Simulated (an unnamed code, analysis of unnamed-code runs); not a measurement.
**A hop of O in SnO2 (P4_2/mnm), charge 0**

Wanted: path and barrier of a jump of O in SnO2 (P4_2/mnm) at charge 0. The case: V_O hop (2.9 Å), in a cell of 72 host atoms with 1 O taken out.

Main program and level: unnamed code; plane-wave PAW DFT, PBEsol; nudged elastic band between two relaxed defect structures; PAW set soft_1.

Most raw output is cut from this account.

## Step 1: Starting point

The cell holds 71 atoms: 24 Sn and 47 O. Its edges and angles: a = 9.536 Å, b = 9.536 Å, c = 9.636 Å, α = 90.0°, β = 90.0°, γ = 90.0°. It derives from SnO2 (space group P4_2/mnm). Nearest the centre at fractional (0.375, 0.472, 0.417): O12 at 1.46 Å, Sn61 at 1.46 Å, O44 at 2.36 Å, Sn7 at 2.56 Å, O22 at 2.70 Å, O18 at 2.70 Å, Sn67 at 2.70 Å, O28 at 2.85 Å.

The cell's shortest repeat is 9.5 Å.

## Step 2: Relaxation of the start point, charge 0

The ends come first: from an unrelaxed start the top is counted from too high an energy, and the barrier comes out too low. Small random displacements break the symmetry of the ideal sites, so that the defect can distort if it gains by it.

The input, q0.start/input.yaml:

```yaml
crystal:
  lattice:
    - [9.53562392, 0.0, 0.0]
    - [0.0, 9.53562392, 0.0]
    - [0.0, 0.0, 9.63570775]
  atoms:
    - { symbol: Sn, position: [0.25, 0.25, 0.16666667] }
    - { symbol: Sn, position: [0.0, 0.0, 0.0] }
    - { symbol: O, position: [0.09686392, 0.40313608, 0.16666667] }
    - { symbol: O, position: [0.40313608, 0.09686392, 0.16666667] }
    - { symbol: O, position: [0.15313608, 0.15313608, 0.0] }
    - { symbol: O, position: [0.34686392, 0.34686392, 0.0] }
    - { symbol: Sn, position: [0.25, 0.25, 0.5] }
    - { symbol: Sn, position: [0.0, 0.0, 0.33333333] }
[... 59 atom lines left out ...]
    - { symbol: O, position: [0.59686392, 0.90313608, 0.83333333] }
    - { symbol: O, position: [0.90313608, 0.59686392, 0.83333333] }
    - { symbol: O, position: [0.65313608, 0.65313608, 0.66666667] }
    - { symbol: O, position: [0.84686392, 0.84686392, 0.66666667] }
basis:
  ecutwfc: 420
  xc_grid: 2
hamiltonian:
  xc: pbesol
  pseudopotentials: { kind: paw, paw: { folder: soft_1 }, xc_functional: pbe }
kpoints:
  mp_grid: { grid: [1, 1, 1], shift: [0.25, 0.25, 0.25] }
scf:
  occupations: { method: fixed }
  max_iter: 150
output:
  forces: true
relax:
  f_tol: 0.02
  max_steps: 70
  random_displacement: { amplitude: 0.03, seed: 207 }
```

Run with:

```
$ dft run input.yaml --threads 4 --pin off --max-ram 8478MiB --backend cpu --events-out ev --progress --plain --runs-dir out
```

Run time: 88 s. Hardware: 4 threads of Arm Neoverse V1, shared host; peak memory 1.8 GiB; 5.3 min of CPU time.

The steps of the relaxation:

```
step  energy less that of the first step (eV)  largest force component (eV/Å)
   1                                   0.0000                          1.0772
   2                                  -0.4434                          0.3654
   3                                  -0.5278                          0.0354
   4                                  -0.5285                          0.0222
   5                                  -0.5288                          0.0159
```

The atoms that moved most (Å, from the sites as typed, ahead of the random displacement, the mean shift of all atoms taken out):

```csv
atom,dx,dy,dz,length
O29,0.043,-0.042,0.008,0.061
O34,0.042,-0.043,-0.007,0.061
O28,0.036,-0.037,0.004,0.052
O35,0.036,-0.036,-0.004,0.051
O64,-0.018,0.030,0.014,0.038
O18,-0.030,0.018,-0.014,0.037
Sn67,-0.022,0.024,-0.017,0.037
O12,-0.028,0.011,0.015,0.034
```

Neighbours of O12 at the end:

```csv
atom,distance (Å)
Sn7,2.068
Sn61,2.076
Sn1,2.077
O11,2.611
O9,2.896
O3,2.915
O38,2.932
O44,2.937
O10,2.939
O4,2.944
O22,2.944
```

Read from the output:

```
free energy                                                                                       : -169156.5660 eV
r.m.s. move of the farther half of the atoms                                                      : 0.01021 Å
largest move from the ideal geometry of this structure, a common shift of the far atoms taken out : 0.06129 Å
```

The relaxation gained 0.529 eV and ended with a largest force component of 0.016 eV/Å.

## Step 3: Relaxation of the end point, charge 0

The end point is relaxed in the same cell and settings, so that the two energies compare. Atoms more than 3.2 Å from the middle of the hop start where the first relaxation left them, the nearer ones on or close to their ideal places, with small random displacements.

The input, q0.end/input.yaml:

```yaml
crystal:
  lattice:
    - [9.53562392, 0.0, 0.0]
    - [0.0, 9.53562392, 0.0]
    - [0.0, 0.0, 9.63570775]
  atoms:
    - { symbol: Sn, position: [0.24956134, 0.24973474, 0.16663886] }
    - { symbol: Sn, position: [0.00015662, -0.00034806, -3.34e-06] }
[... 4 atom lines left out ...]
    - { symbol: Sn, position: [0.25, 0.25, 0.5] }
[... 1 atom line left out ...]
    - { symbol: O, position: [0.09686392, 0.40313608, 0.5] }
[... 2 atom lines left out ...]
    - { symbol: O, position: [0.402986, 0.597014, 0.5] }
[... 5 atom lines left out ...]
    - { symbol: O, position: [0.34686392, 0.34686392, 0.66666667] }
[... 3 atom lines left out ...]
    - { symbol: O, position: [0.40313608, 0.59686392, 0.16666667] }
[... 2 atom lines left out ...]
    - { symbol: Sn, position: [0.25, 0.75, 0.5] }
[... 2 atom lines left out ...]
    - { symbol: O, position: [0.15313608, 0.65313608, 0.33333333] }
[... 9 atom lines left out ...]
    - { symbol: O, position: [0.59571505, 0.40416002, 0.16934429] }
[... 5 atom lines left out ...]
    - { symbol: O, position: [0.59686392, 0.40313608, 0.5] }
[... 16 atom lines left out ...]
    - { symbol: Sn, position: [0.5, 0.5, 0.33333333] }
[... 2 atom lines left out ...]
    - { symbol: O, position: [0.65128195, 0.65604791, 0.33480796] }
[... 2 atom lines left out ...]
    - { symbol: Sn, position: [0.5, 0.5, 0.66666667] }
[... 3 atom lines left out ...]
    - { symbol: O, position: [0.84792921, 0.84716633, 0.66701483] }
basis:
  ecutwfc: 420
  xc_grid: 2
hamiltonian:
  xc: pbesol
  pseudopotentials: { kind: paw, paw: { folder: soft_1 }, xc_functional: pbe }
kpoints:
  mp_grid: { grid: [1, 1, 1], shift: [0.25, 0.25, 0.25] }
scf:
  occupations: { method: fixed }
  max_iter: 150
output:
  forces: true
relax:
  f_tol: 0.02
  max_steps: 70
  random_displacement: { amplitude: 0.01, seed: 207 }
```

The job ended after 83 s (4 threads; peak memory 1.8 GiB; 5.1 min of CPU time).

The steps of the relaxation:

```
step  energy less that of the first step (eV)  largest force component (eV/Å)
   1                                   0.0000                          0.6922
   2                                  -0.1627                          0.1631
   3                                  -0.1885                          0.0312
   4                                  -0.1898                          0.0231
   5                                  -0.1900                          0.0135
```

The atoms that moved most (Å, from the sites as typed, ahead of the random displacement):

```csv
atom,dx,dy,dz,length
O38,-0.034,-0.057,-0.015,0.068
O34,-0.043,0.050,0.013,0.067
O22,-0.043,-0.049,0.011,0.066
O12,-0.036,-0.043,-0.009,0.057
O44,-0.038,-0.042,-0.010,0.057
O10,0.039,0.029,-0.017,0.052
O4,0.044,0.022,0.007,0.050
O3,0.024,0.037,0.022,0.049
```

Neighbours of O12 at the end:

| atom | distance (Å) |
| --- | --- |
| Sn61 | 2.063 |
| Sn25 | 2.076 |
| Sn67 | 2.083 |
| O44 | 2.612 |
| O18 | 2.897 |
| O28 | 2.909 |
| O34 | 2.912 |
| O29 | 2.930 |
| O35 | 2.949 |
| O70 | 2.957 |
| O64 | 2.958 |

Read from the output:

```yaml
free_energy: -169156.6065 eV
r_m_s_move_of_the_farther_half_of_the_atoms: 0.01414 Å
largest_move_from_the_ideal_geometry_of_this_structure_a_common_shift_of_the_far_atoms_taken_out: 0.06857 Å
```

The relaxation gained 0.190 eV and ended with a largest force component of 0.013 eV/Å. The end lies 0.041 eV below the start.

## Step 4: Nudged elastic band, charge 0

5 movable images are laid between the ends on a pair-potential path, which keeps atoms from colliding in the first guess. Each image feels the true force across the path and a spring force along it. The highest image is set to climb to the top of the path.

This step: plane-wave PAW DFT, PBEsol; nudged elastic band between two relaxed defect structures; PAW set soft_1.

The input, q0.neb/input.yaml:

```yaml
crystal:
  lattice:
    - [9.53562392, 0.0, 0.0]
    - [0.0, 9.53562392, 0.0]
    - [0.0, 0.0, 9.63570775]
  atoms:
    - { symbol: Sn, position: [0.24964582, 0.25021909, 0.16657988] }
    - { symbol: Sn, position: [0.0002411, 0.00013628, -6.231e-05] }
    - { symbol: O, position: [0.09641752, 0.4030653, 0.16601999] }
    - { symbol: O, position: [0.40242279, 0.09656528, 0.16759053] }
    - { symbol: O, position: [0.15344356, 0.15278493, -0.00011466] }
    - { symbol: O, position: [0.34769787, 0.34623838, 0.00029496] }
    - { symbol: Sn, position: [0.24854201, 0.24794095, 0.50002063] }
    - { symbol: Sn, position: [-0.00011968, 0.0003216, 0.33288524] }
    - { symbol: O, position: [0.09602005, 0.40198321, 0.49994157] }
    - { symbol: O, position: [0.40265684, 0.09586437, 0.49998151] }
    - { symbol: O, position: [0.15272939, 0.15235047, 0.33295383] }
    - { symbol: O, position: [0.34406148, 0.3482355, 0.33486525] }
    - { symbol: Sn, position: [0.24984667, 0.25057756, 0.83360723] }
    - { symbol: Sn, position: [-5.87e-06, 0.0005108, 0.66702765] }
    - { symbol: O, position: [0.09646099, 0.40323251, 0.83401156] }
    - { symbol: O, position: [0.40300586, 0.09732825, 0.832406] }
    - { symbol: O, position: [0.15294044, 0.15238201, 0.66716607] }
    - { symbol: O, position: [0.34385926, 0.34896015, 0.6651496] }
    - { symbol: Sn, position: [0.25046683, 0.75006294, 0.16597451] }
    - { symbol: Sn, position: [-0.00078984, 0.50080111, -2.915e-05] }
    - { symbol: O, position: [0.09746129, 0.90296144, 0.16725053] }
    - { symbol: O, position: [0.40333758, 0.59801708, 0.16505758] }
    - { symbol: O, position: [0.15221662, 0.65372176, 5.486e-05] }
    - { symbol: O, position: [0.34656457, 0.84815263, -9.144e-05] }
    - { symbol: Sn, position: [0.24979231, 0.75056598, 0.49997494] }
    - { symbol: Sn, position: [-4.005e-05, 0.49912554, 0.33324511] }
    - { symbol: O, position: [0.09776155, 0.90257526, 0.49997642] }
    - { symbol: O, position: [0.15705487, 0.64952363, 0.33373597] }
    - { symbol: O, position: [0.35152502, 0.8426911, 0.33409614] }
    - { symbol: Sn, position: [0.25023469, 0.74990041, 0.8339941] }
    - { symbol: Sn, position: [-9.189e-05, 0.49897719, 0.66662408] }
    - { symbol: O, position: [0.09738513, 0.90289311, 0.83268708] }
    - { symbol: O, position: [0.40231065, 0.59708134, 0.83489857] }
    - { symbol: O, position: [0.15763906, 0.6488113, 0.66585885] }
    - { symbol: O, position: [0.35078433, 0.84331531, 0.66621987] }
    - { symbol: Sn, position: [0.74944443, 0.25101562, 0.16665587] }
    - { symbol: Sn, position: [0.49951914, 0.00113741, -7.257e-05] }
    - { symbol: O, position: [0.59579953, 0.40464437, 0.16928531] }
    - { symbol: O, position: [0.90304412, 0.09742285, 0.16613143] }
    - { symbol: O, position: [0.65145644, 0.15545091, -2.193e-05] }
    - { symbol: O, position: [0.84487267, 0.34888471, -0.00011071] }
    - { symbol: Sn, position: [0.75097131, 0.2493498, 0.49993163] }
    - { symbol: Sn, position: [0.50135998, 0.00042049, 0.33329262] }
    - { symbol: O, position: [0.59712363, 0.40324084, 0.49990492] }
    - { symbol: O, position: [0.90379177, 0.09657369, 0.49992538] }
    - { symbol: O, position: [0.65365836, 0.15313803, 0.33294902] }
    - { symbol: O, position: [0.84692772, 0.34695488, 0.33316146] }
    - { symbol: Sn, position: [0.74926492, 0.25096775, 0.83320616] }
    - { symbol: Sn, position: [0.50119907, 0.0004039, 0.66667417] }
    - { symbol: O, position: [0.59565946, 0.40461215, 0.83048886] }
    - { symbol: O, position: [0.90293392, 0.0973777, 0.83373046] }
    - { symbol: O, position: [0.65341178, 0.153378, 0.66672637] }
    - { symbol: O, position: [0.84715686, 0.34669917, 0.66691056] }
    - { symbol: Sn, position: [0.74978269, 0.75051442, 0.16625865] }
    - { symbol: Sn, position: [0.50114314, 0.49918411, -9.846e-05] }
    - { symbol: O, position: [0.5971013, 0.90390483, 0.16589028] }
    - { symbol: O, position: [0.90305489, 0.59733638, 0.16750696] }
    - { symbol: O, position: [0.654146, 0.65262106, -0.00038222] }
    - { symbol: O, position: [0.84754824, 0.84696445, -1.531e-05] }
    - { symbol: Sn, position: [0.75243077, 0.75181687, 0.49988695] }
    - { symbol: Sn, position: [0.4978176, 0.50230801, 0.33488438] }
    - { symbol: O, position: [0.59831188, 0.90429145, 0.49997488] }
    - { symbol: O, position: [0.90454068, 0.59770346, 0.49991623] }
    - { symbol: O, position: [0.65136643, 0.65653226, 0.33474899] }
    - { symbol: O, position: [0.84795295, 0.84740076, 0.33271963] }
    - { symbol: Sn, position: [0.7501267, 0.75070629, 0.83333187] }
    - { symbol: Sn, position: [0.49784474, 0.50276426, 0.66485038] }
    - { symbol: O, position: [0.59721192, 0.9038808, 0.83386201] }
    - { symbol: O, position: [0.90377935, 0.59793503, 0.83232936] }
    - { symbol: O, position: [0.65218961, 0.65630435, 0.66505304] }
    - { symbol: O, position: [0.84801369, 0.84765068, 0.66695586] }
basis:
  ecutwfc: 420
  xc_grid: 2
hamiltonian:
  xc: pbesol
  pseudopotentials: { kind: paw, paw: { folder: soft_1 }, xc_functional: pbe }
kpoints:
  mp_grid: { grid: [1, 1, 1], shift: [0.25, 0.25, 0.25] }
scf:
  occupations: { method: fixed }
  max_iter: 150
output:
  forces: true
neb:
  images: 5
  f_tol: 0.04
  climbing: true
  initial_path: idpp
  max_iterations: 45
  order_check: false
  final_atoms:
    - { symbol: Sn, position: [0.2520046, 0.25243762, 0.16855285] }
    - { symbol: Sn, position: [0.00070475, 0.00120581, -7.017e-05] }
[... 4 atom lines left out ...]
    - { symbol: Sn, position: [0.25201516, 0.25252219, 0.49798587] }
[... 1 atom line left out ...]
    - { symbol: O, position: [0.09862784, 0.40699467, 0.49817729] }
[... 2 atom lines left out ...]
    - { symbol: O, position: [0.39899841, 0.59313368, 0.49890684] }
[... 5 atom lines left out ...]
    - { symbol: O, position: [0.34702844, 0.34753355, 0.66824075] }
[... 3 atom lines left out ...]
    - { symbol: O, position: [0.39837304, 0.59241747, 0.1676678] }
[... 2 atom lines left out ...]
    - { symbol: Sn, position: [0.24872358, 0.75059156, 0.49990144] }
[... 2 atom lines left out ...]
    - { symbol: O, position: [0.15146241, 0.65455584, 0.33326366] }
[... 9 atom lines left out ...]
    - { symbol: O, position: [0.59191308, 0.39886312, 0.16765952] }
[... 5 atom lines left out ...]
    - { symbol: O, position: [0.59267998, 0.39943, 0.49889997] }
[... 16 atom lines left out ...]
    - { symbol: Sn, position: [0.50200465, 0.50247175, 0.33335008] }
[... 2 atom lines left out ...]
    - { symbol: O, position: [0.65305791, 0.65357207, 0.33314539] }
[... 2 atom lines left out ...]
    - { symbol: Sn, position: [0.49942825, 0.49989725, 0.66721348] }
[... 3 atom lines left out ...]
    - { symbol: O, position: [0.84714435, 0.84758007, 0.66765703] }
```

Wall time 19 min (4 threads); peak memory 5 GiB; 49 min of CPU time.

The path, image by image:

| image | path (Å) | energy (eV) | O12: x, y, z (Å) |
| --- | --- | --- | --- |
| 0 | 0.000 | 0.0000 | 3.281, 3.321, 3.227 |
| 1 | 0.549 | 0.4916 | 3.165, 3.685, 3.450 |
| 2 | 1.098 | 1.4353 | 3.199, 4.043, 3.817 |
| 3 | 1.647 | 1.8050 | 3.295, 4.409, 4.193 |
| 4 | 2.200 | 1.2837 | 3.415, 4.846, 4.475 |
| 5 | 2.753 | 0.2714 | 3.571, 5.291, 4.689 |
| 6 | 3.306 | -0.0405 | 3.805, 5.656, 4.807 |

Numbers from this step:

```yaml
free_energy: -169154.7610 eV
barrier_forward: 1.805 eV
barrier_backward: 1.846 eV
end_less_start: -0.04052 eV
hop_length: 2.868 Å
```

Track of the atom that was set to move:

```csv
image,x (Å),y (Å),z (Å),nearest neighbour,distance (Å)
0,3.281,3.321,3.227,Sn,2.068
1,3.165,3.685,3.45,Sn,2.024
2,3.199,4.043,3.817,Sn,1.967
3,3.295,4.409,4.193,Sn,1.971
4,3.415,4.846,4.475,Sn,1.999
5,3.571,5.291,4.689,Sn,2.049
6,3.805,5.656,4.807,Sn,2.063
```

The band met its tolerance of 0.04 eV/Å after 7 iterations, with image 3 on top (the start counts as 0). O12, which moves farthest between the ends, has 3 Sn at 2.07 Å nearest at the start and 2 Sn at 1.97 to 2.16 Å at the top.

## Step 5: Single point at the start point, PBEsol, denser k-mesh

Three single points on a mesh of more k-points (start, top, end) test the sampling. The start is shown; top and end are run alike.

This step: plane-wave PAW DFT, PBEsol; single point of a defect supercell on a structure of the PBEsol path; PAW set soft_1.

The input, q0.start.mesh/input.yaml:

```yaml
crystal:
  lattice:
    - [9.53562392, 0.0, 0.0]
    - [0.0, 9.53562392, 0.0]
    - [0.0, 0.0, 9.63570775]
  atoms:
    - { symbol: Sn, position: [0.24964582, 0.25021909, 0.16657988] }
    - { symbol: Sn, position: [0.0002411, 0.00013628, -6.231e-05] }
[... 4 atom lines left out ...]
    - { symbol: Sn, position: [0.24854201, 0.24794095, 0.50002063] }
[... 1 atom line left out ...]
    - { symbol: O, position: [0.09602005, 0.40198321, 0.49994157] }
[... 2 atom lines left out ...]
    - { symbol: O, position: [0.34406148, 0.3482355, 0.33486525] }
[... 5 atom lines left out ...]
    - { symbol: O, position: [0.34385926, 0.34896015, 0.6651496] }
[... 3 atom lines left out ...]
    - { symbol: O, position: [0.40333758, 0.59801708, 0.16505758] }
[... 2 atom lines left out ...]
    - { symbol: Sn, position: [0.24979231, 0.75056598, 0.49997494] }
[... 2 atom lines left out ...]
    - { symbol: O, position: [0.15705487, 0.64952363, 0.33373597] }
[... 9 atom lines left out ...]
    - { symbol: O, position: [0.59579953, 0.40464437, 0.16928531] }
[... 5 atom lines left out ...]
    - { symbol: O, position: [0.59712363, 0.40324084, 0.49990492] }
[... 16 atom lines left out ...]
    - { symbol: Sn, position: [0.4978176, 0.50230801, 0.33488438] }
[... 2 atom lines left out ...]
    - { symbol: O, position: [0.65136643, 0.65653226, 0.33474899] }
[... 2 atom lines left out ...]
    - { symbol: Sn, position: [0.49784474, 0.50276426, 0.66485038] }
[... 3 atom lines left out ...]
    - { symbol: O, position: [0.84801369, 0.84765068, 0.66695586] }
basis:
  ecutwfc: 420
  xc_grid: 2
hamiltonian:
  xc: pbesol
  pseudopotentials: { kind: paw, paw: { folder: soft_1 }, xc_functional: pbe }
kpoints:
  mp_grid: { grid: [2, 2, 2], shift: [0.5, 0.5, 0.5] }
scf:
  occupations: { method: fixed }
  max_iter: 150
output:
  forces: true
  eigenvalues: true
checkpoint:
  write: "../q0.start.mesh.run"
  compress: false
  write_wavefunctions: false
  write_every: 100000
```

Run time: 98 s. Hardware: 4 threads; peak memory 5.4 GiB; 6.4 min of CPU time.

This step gave:

| Property | Result |
| --- | --- |
| free energy | -169156.5846 eV |

## Step 6: Barrier from single points, PBEsol, denser k-mesh

Analysis of the runs above: barrier from PBEsol single points on the PBEsol path; PAW set soft_1.

It gives:

* barrier forward: 1.786 eV
* barrier backward: 1.786 eV
* end less start: -4.90e-4 eV

This gives 1.786 eV against the band's 1.805 eV (backward 1.786 against 1.846 eV). This mesh holds only the band's own point and its sign variants, so it tests the average over those and no finer sampling.

## Step 7: Single point at the start point, LDA

Three single points with LDA show how much the barrier depends on that choice; lattice and path are kept. The start is shown; top and end are run alike.

This step: plane-wave PAW DFT, LDA; single point of a defect supercell on a structure of the PBEsol path; PAW set soft_1.

q0.start.lda/input.yaml, as its differences from q0.start.mesh/input.yaml of step 5:

```diff
@@ -38,6 +38,6 @@
 hamiltonian:
-  xc: pbesol
+  xc: lda
   pseudopotentials: { kind: paw, paw: { folder: soft_1 }, xc_functional: pbe }
 kpoints:
-  mp_grid: { grid: [2, 2, 2], shift: [0.5, 0.5, 0.5] }
+  mp_grid: { grid: [1, 1, 1], shift: [0.25, 0.25, 0.25] }
 scf:
@@ -49,3 +49,3 @@
 checkpoint:
-  write: "../q0.start.mesh.run"
+  write: "../q0.start.lda.run"
   compress: false
```

Wall time 25 s (4 threads); peak memory 1.8 GiB.

This step gave:

- free energy: -167209.3301 eV

## Step 8: Barrier from single points, LDA

Analysis of the runs above: barrier from LDA single points on the PBEsol path; PAW set soft_1.

It gives:

| Property | Result |
| --- | --- |
| barrier forward | 1.735 eV |
| barrier backward | 1.782 eV |
| end less start | -0.04713 eV |

This gives 1.735 eV against the band's 1.805 eV.

[end of part 1 of 2]

[Logs are printed without paths, hosts, clocks, repeated set-up lines and the standing remarks that a program may print on its own settings, such as how far it seeks lower states.]

[Hosts, paths, dates, database ids (printed as entryN), source tags and the programs' standing remarks are cut or masked in the printed files.]
